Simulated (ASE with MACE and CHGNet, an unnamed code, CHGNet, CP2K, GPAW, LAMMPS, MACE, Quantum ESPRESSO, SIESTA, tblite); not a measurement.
**Machine-learned potentials on free surface of ionic liquid ethylammonium methanesulfonate at 400 K (95 atoms): settings against a plane-wave reference**

Wanted: machine-learned potentials inputs and outputs for free surface of ionic liquid ethylammonium methanesulfonate at 400 K (95 atoms), checked against a plane-wave reference.

Program: ASE with MACE and CHGNet. Level of theory: the method is named at each step. Results are calculated unless marked as measured.

## (1) Set-up

The cell holds 95 atoms: 15 C, 5 N, 55 H, 5 S and 15 O. Its edges and angles: a = 8.964 Å, b = 8.964 Å, c = 21.783 Å, α = 90.0°, β = 90.0°, γ = 90.0°. 5 ethylammonium, 5 methanesulfonate placed at random, at 1.24 g/cm³, as a film with 10 Å of vacuum; overlaps pushed apart, then 10 ps at 440 K with MMFF94 bonds, angles, torsions, charges and radii (Halgren, J. Comput. Chem. 17, 490 (1996)) in harmonic and 12-6 forms; charges of ions scaled by 0.8. Snapshot after 30 ps at 400 K and fixed volume. Vacuum lies along c.

The yardstick, on the same geometry:

| Item | Value |
| --- | --- |
| method | Kohn-Sham DFT, PBE, SSSP efficiency 1.3.0 pseudopotentials, plane waves (Quantum ESPRESSO 7.5); sssp-pbe-1.3.0-efficiency, cutoffs 60/480 Ry, Γ point |
| r.m.s. force component | 1.21 eV/Å |
| longest force | 6.85 eV/Å |
| gap (highest filled to lowest empty level) | 4.425 eV |
| time | 4.5 min on 4 MPI ranks of Arm Neoverse V2, shared host |
| CPU time | 18 min |

## (2) MACE MP-0b2 small potential

Method: machine-learned interatomic potential MACE MP-0b2 small, trained on PBE(+U) plane-wave data.

run.py

```python
import numpy as np
from ase.io import read
import mlip  # loads the published weights by name

atoms = read("structure.xyz")
atoms.calc = mlip.calc("mace-mp-0b2-small")
energy = atoms.get_potential_energy()
forces = atoms.get_forces()
print(f"energy {energy:.6f} eV")
print("forces (eV/A)")
for i, (a, f) in enumerate(zip(atoms, forces)):
    print(f"{i:4d} {a.symbol:2s} {f[0]:10.5f} {f[1]:10.5f} {f[2]:10.5f}")
```

structure.xyz

```xyz
95
Lattice="8.96413 0.00000 0.00000 0.00000 8.96413 0.00000 0.00000 0.00000 21.78341" Properties=species:S:1:pos:R:3 pbc="T T T"
C 8.38406 0.03828 19.27614
C 7.30514 8.79928 20.34331
N 7.75155 0.41136 21.63899
H 0.27081 8.48204 19.63208
H 8.01797 8.54040 18.38346
H 8.66078 1.14158 19.19358
H 7.10111 7.76957 20.64239
H 6.31702 0.26606 20.12787
H 8.74854 0.27690 0.04945
H 7.22097 0.05378 0.65023
H 7.59647 1.41302 21.57952
C 4.22479 4.39879 0.14007
C 3.73804 3.09442 0.76569
N 2.40965 3.23847 1.30548
H 5.10319 4.19745 21.30875
H 3.38790 4.73898 21.32857
H 4.40578 5.13842 1.00552
H 4.32062 2.90554 1.66273
H 3.77829 2.31095 21.71414
H 1.77454 3.84131 0.71733
H 2.34331 3.69878 2.24434
H 1.86606 2.37173 1.34447
C 5.53347 2.95745 8.65498
C 5.69536 2.43018 7.26520
N 4.93036 3.33448 6.33069
H 5.87070 3.96833 8.69572
H 4.50905 2.96031 9.10525
H 6.15540 2.31848 9.24118
H 5.42724 1.45291 7.27653
H 6.77912 2.53515 6.97461
H 3.89339 3.15008 6.42022
H 5.10937 3.19580 5.28705
H 5.10821 4.33909 6.61497
C 6.13415 6.62853 2.50988
C 5.28202 6.05742 3.61779
N 4.48162 7.24642 4.20703
H 6.98126 7.24338 2.76780
H 6.66384 5.86649 2.04590
H 5.60339 7.12290 1.69562
H 5.88244 5.72216 4.49610
H 4.58838 5.29457 3.27993
H 3.95372 6.98503 5.12368
H 3.83979 7.66612 3.50234
H 5.21632 7.94589 4.52049
C 1.94934 0.10506 6.89184
C 1.26547 0.51499 5.51403
N 0.59396 8.28976 5.02914
H 2.64971 8.26439 6.67879
H 2.45124 0.84810 7.41703
H 1.16767 8.66840 7.55993
H 1.95248 0.86181 4.87665
H 0.46703 1.29917 5.64299
H 0.16682 8.58531 4.13798
H 8.71502 8.10286 5.57220
H 1.15700 7.38098 4.91957
C 1.42799 7.05065 0.61516
[... 35 atom lines left out ...]
O 4.77026 7.54511 7.41507
H 6.41984 7.08955 9.80057
H 7.89847 7.22634 8.85605
H 6.74389 8.54470 9.00395
```

The run is started by

```bash
$ OMP_NUM_THREADS=1 python run.py > output.txt
```

The log of the run:

```text
energy -503.315577 eV
forces (eV/A)
   0 C    -1.03499    1.52233    1.08869
   1 C    -0.21658   -0.25315    0.46676
   2 N    -0.51945   -0.21381   -0.12523
   3 H     1.34153   -0.67707    0.15249
   4 H    -0.03905   -0.02585   -1.04944
   5 H    -0.47082   -1.24584   -0.23560
   6 H     0.12101   -0.59036   -0.76870
   7 H     0.15441    0.17633   -0.21756
   8 H     0.51466    0.03835   -0.01255
   9 H    -0.18963    0.00539    0.44599
  10 H     0.04588    1.03915    0.01726
  11 C    -0.36711    0.36521    1.62930
  12 C     1.29222   -0.31989   -1.08281
  13 N    -2.61347    1.40278   -0.24851
  14 H     0.18295    0.36262    0.13643
  15 H    -0.10992    0.60089   -0.62240
  16 H     0.03989   -0.76880   -1.43786
  17 H     0.80268   -0.85919   -0.15435
  18 H    -0.19760    0.46923    1.45679
  19 H     0.28316   -0.29186   -0.36514
  20 H     0.41710   -0.30871    0.13983
  21 H     0.23929   -0.84228   -0.01238
  22 C    -1.07461   -0.03673    0.42877
  23 C     1.76385    3.87060   -0.41753
[...]
87 C    -0.88921    0.87735   -0.51929
  88 S     0.23794    2.40054    2.13438
  89 O     0.87831    0.53663   -1.12113
  90 O     0.20965   -2.63403   -0.24394
  91 O    -1.21050    0.27527   -0.25835
  92 H    -0.53522   -0.87921    0.31387
  93 H     1.38727   -0.36813   -0.02503
  94 H     0.12564    0.04931   -0.40168
```

Banners, paths, timers and routine set-up lines are dropped from the logs unmarked, and long logs keep their key lines alone; longer cuts are marked.

Numbers from this run, and their distance from the reference:

* r.m.s. force component: 1.131 eV/Å
* r.m.s. difference of force components: 136.4 meV/Å
* longest difference of force vectors: 921.2 meV/Å
* force difference over r.m.s. force: 11.28 %
* slope of forces against the reference's: 0.9309
* correlation of force components: 0.9954

Length of the force difference by element (eV/Å):

```csv
element,atoms,mean,most
C,15,0.14,0.30
H,55,0.066,0.20
N,5,0.18,0.28
O,15,0.39,0.67
S,5,0.54,0.92
```

The surroundings of H6, picked at random, nearest first, numbered as they follow in the input and with coordinates relative to it.

| atom | x | y | z | distance (Å) | bonds | Fx | Fy | Fz (eV/Å) |
| --- | --- | --- | --- | --- | --- | --- | --- | --- |
| H6 | 0.00 | 0.00 | 0.00 | 0.00 | 1 | -0.47 | -1.25 | -0.24 |
| C1 | -0.28 | -1.10 | 0.08 | 1.14 | 4 | -1.03 | 1.52 | 1.09 |
| H4 | 0.57 | -1.62 | 0.44 | 1.78 | 1 | 1.34 | -0.68 | 0.15 |
| H5 | -0.64 | -1.57 | -0.81 | 1.88 | 1 | -0.04 | -0.03 | -1.05 |
| C2 | -1.36 | -1.31 | 1.15 | 2.21 | 4 | -0.22 | -0.25 | 0.47 |
| H87 | 0.35 | 2.48 | -0.60 | 2.57 | 1 | 0.02 | -0.41 | -0.13 |
| H11 | -1.06 | 0.27 | 2.39 | 2.63 | 1 | 0.05 | 1.04 | 0.02 |
| H8 | -2.34 | -0.88 | 0.93 | 2.67 | 1 | 0.15 | 0.18 | -0.22 |
| N3 | -0.91 | -0.73 | 2.45 | 2.71 | 4 | -0.52 | -0.21 | -0.13 |
| O84 | -0.92 | 1.85 | 1.82 | 2.75 | 1 | -2.07 | -2.76 | 0.94 |
| H9 | 0.09 | -0.86 | 2.64 | 2.78 | 1 | 0.51 | 0.04 | -0.01 |

Atoms are counted from 1 here, from 0 in the log.

Forces lie 11 % from the reference's.

## (3) CHGNet r2SCAN potential

Method: machine-learned interatomic potential CHGNet r2SCAN, trained on r2SCAN plane-wave data.

run.py: that of step 2 with these lines changed.

```diff
@@ -5,3 +5,3 @@
 atoms = read("structure.xyz")
-atoms.calc = mlip.calc("mace-mp-0b2-small")
+atoms.calc = mlip.calc("chgnet-r2scan")
 energy = atoms.get_potential_energy()
```

structure.xyz is that of step 2.

The log of the run:

```text
CHGNet vr2scan initialized with 412,525 parameters
CHGNet will run on cpu
energy -560.951416 eV
forces (eV/A)
   0 C    -0.98438    1.37948    1.07705
   1 C    -0.27723   -0.18102    0.43252
   2 N    -0.17268   -0.14778   -0.20073
   3 H     1.04026   -0.46493    0.07331
   4 H    -0.02174   -0.04135   -0.76812
   5 H    -0.36309   -1.23453   -0.15398
   6 H     0.23139   -0.39229   -0.63908
   7 H     0.28820    0.14188   -0.21931
   8 H     0.26260    0.09012   -0.01178
   9 H    -0.13794    0.04244    0.28331
  10 H     0.02801    0.84148    0.11171
  11 C    -0.17552    0.37385    1.52768
  12 C     1.20190   -0.20223   -1.10704
  13 N    -2.40574    1.12398   -0.22204
  14 H    -0.01036    0.31635    0.15364
  15 H     0.10978    0.44698   -0.35752
  16 H    -0.06566   -0.82441   -1.48726
  17 H     0.56209   -0.71597   -0.25438
  18 H    -0.16861    0.52658    1.44255
  19 H     0.43682   -0.43626    0.04036
  20 H     0.22982   -0.21025    0.05173
  21 H     0.20674   -0.50054   -0.01813
  22 C    -0.83129   -0.09333    0.28800
  23 C     1.70307    3.72517   -0.26010
[...]
87 C    -0.70547    0.82345   -0.62506
  88 S     0.33783    1.61379    1.86475
  89 O     0.48085    0.29509   -0.78688
  90 O     0.01546   -1.75295   -0.31982
  91 O    -0.72852    0.14379   -0.34203
  92 H    -0.54627   -0.71222    0.23757
  93 H     1.11144   -0.31075   -0.13923
  94 H     0.04753   -0.03356   -0.33106
```

Numbers from this run, and their distance from the reference:

| Property | Result |
| --- | --- |
| r.m.s. force component | 0.9542 eV/Å |
| r.m.s. difference of force components | 357.7 meV/Å |
| longest difference of force vectors | 2424 meV/Å |
| force difference over r.m.s. force | 29.56 % |
| slope of forces against the reference's | 0.7673 |
| correlation of force components | 0.9729 |

Against the first run (11 %), the force difference from the reference is 30 %; this potential was trained at another functional than the reference's, which explains only part of so large a difference.

## (4) CHGNet 0.3.0 potential

Method: machine-learned interatomic potential CHGNet 0.3.0, trained on PBE(+U) plane-wave data.

run.py: that of step 3 with these lines changed.

```diff
@@ -5,3 +5,3 @@
 atoms = read("structure.xyz")
-atoms.calc = mlip.calc("chgnet-r2scan")
+atoms.calc = mlip.calc("chgnet-0.3.0")
 energy = atoms.get_potential_energy()
```

structure.xyz is that of step 3.

The log of the run:

```text
CHGNet v0.3.0 initialized with 412,525 parameters
CHGNet will run on cpu
energy -515.318481 eV
forces (eV/A)
   0 C    -1.04057    1.54042    1.16152
   1 C    -0.31875   -0.36540    0.56086
   2 N    -0.32542   -0.05236   -0.36462
   3 H     1.28840   -0.63544    0.14466
   4 H    -0.05644   -0.09819   -1.05459
   5 H    -0.39552   -1.17365   -0.22020
   6 H     0.17662   -0.63781   -0.75674
   7 H     0.15523    0.24498   -0.24548
   8 H     0.57867    0.06187    0.05536
   9 H    -0.28301    0.01059    0.44759
  10 H     0.04775    1.13428    0.09618
  11 C    -0.22477    0.22170    1.67038
  12 C     1.24151   -0.21131   -1.08608
  13 N    -2.46907    1.24153   -0.38804
  14 H     0.22400    0.30519    0.07198
  15 H    -0.08755    0.55325   -0.54497
  16 H    -0.00786   -0.69714   -1.42102
  17 H     0.80669   -0.80392   -0.26632
  18 H    -0.14851    0.55266    1.46891
  19 H     0.25790   -0.23216   -0.29535
  20 H     0.29188   -0.15730    0.33507
  21 H     0.13147   -0.90945    0.03918
  22 C    -0.94849   -0.07891    0.32351
  23 C     1.74823    3.91611   -0.45785
[...]
87 C    -0.84219    0.81412   -0.50360
  88 S     0.27632    2.13206    1.89475
  89 O     0.76612    0.53287   -1.08721
  90 O     0.10249   -2.52821   -0.23615
  91 O    -1.18147    0.28748   -0.30022
  92 H    -0.54523   -0.78319    0.32175
  93 H     1.32544   -0.36228   -0.10397
  94 H     0.09851    0.03821   -0.32368
```

Compared with the plane-wave run:

| Quantity | Value |
| --- | --- |
| r.m.s. force component | 1.091 eV/Å |
| r.m.s. difference of force components | 195.4 meV/Å |
| longest difference of force vectors | 1417 meV/Å |
| force difference over r.m.s. force | 16.15 % |
| slope of forces against the reference's | 0.8936 |
| correlation of force components | 0.9909 |

Against the first run (11 %), the force difference from the reference is 16 %.

## (5) Side by side

Differences are against the plane-wave reference, forces as r.m.s. over components; share is that over the reference's r.m.s. force, slope the least-squares factor from reference forces to these. Total energies of different programs have different zeros and aren't compared.

```csv
run,"Δ force, r.m.s. (meV/Å)",share (%),slope,cores,CPU time,memory (GiB)
reference,-,-,-,4,18 min,4.3
MACE MP-0b2 small potential,136,11.3,0.931,1,-,-
CHGNet r2SCAN potential,358,29.6,0.767,1,-,-
CHGNet 0.3.0 potential,195,16.1,0.894,1,-,-
```

CPU time is summed over cores on a shared host, where runs went side by side, so it is rough. Memory under MPI is the largest rank's times the ranks.

## (6) What came out

| Quantity | Value |
| --- | --- |
| nearest in forces | MACE MP-0b2 small potential, 11 % |

**Reading.** Machine-learned potentials differ by 11 % (MACE MP-0b2 small potential) to 30 % (CHGNet r2SCAN potential); they were trained on other programs' data, some at another functional. Machine-learned potentials mimic data converged in k, so the reference's own k-point error enters their differences. The network of contacts between molecules at the start is that of the classical potential that made the cell, and needn't be the one that DFT or experiment would give. The reference's PBE has no dispersion term, which matters for the binding between molecules or layers. The electronic-structure runs sample only Γ, in a cell whose shortest periodic width is 9 Å.

[Also dropped from logs without a mark: logging warnings of Python, and SIESTA's first energy breakdown and zero terms.]

[Logs are printed without paths, hosts, clocks, repeated set-up lines and the standing remarks that a program may print on its own settings, such as how far it seeks lower states.]

[Hosts, paths, dates, database ids (printed as entryN), source tags and the programs' standing remarks are cut or masked in the printed files.]

[The MMFF94 radii named for the starting cell were scaled by 0.96; in molecules described by MMFF94, hydrogen bound to N, O or S took a small fixed 12-6 site in their place.]
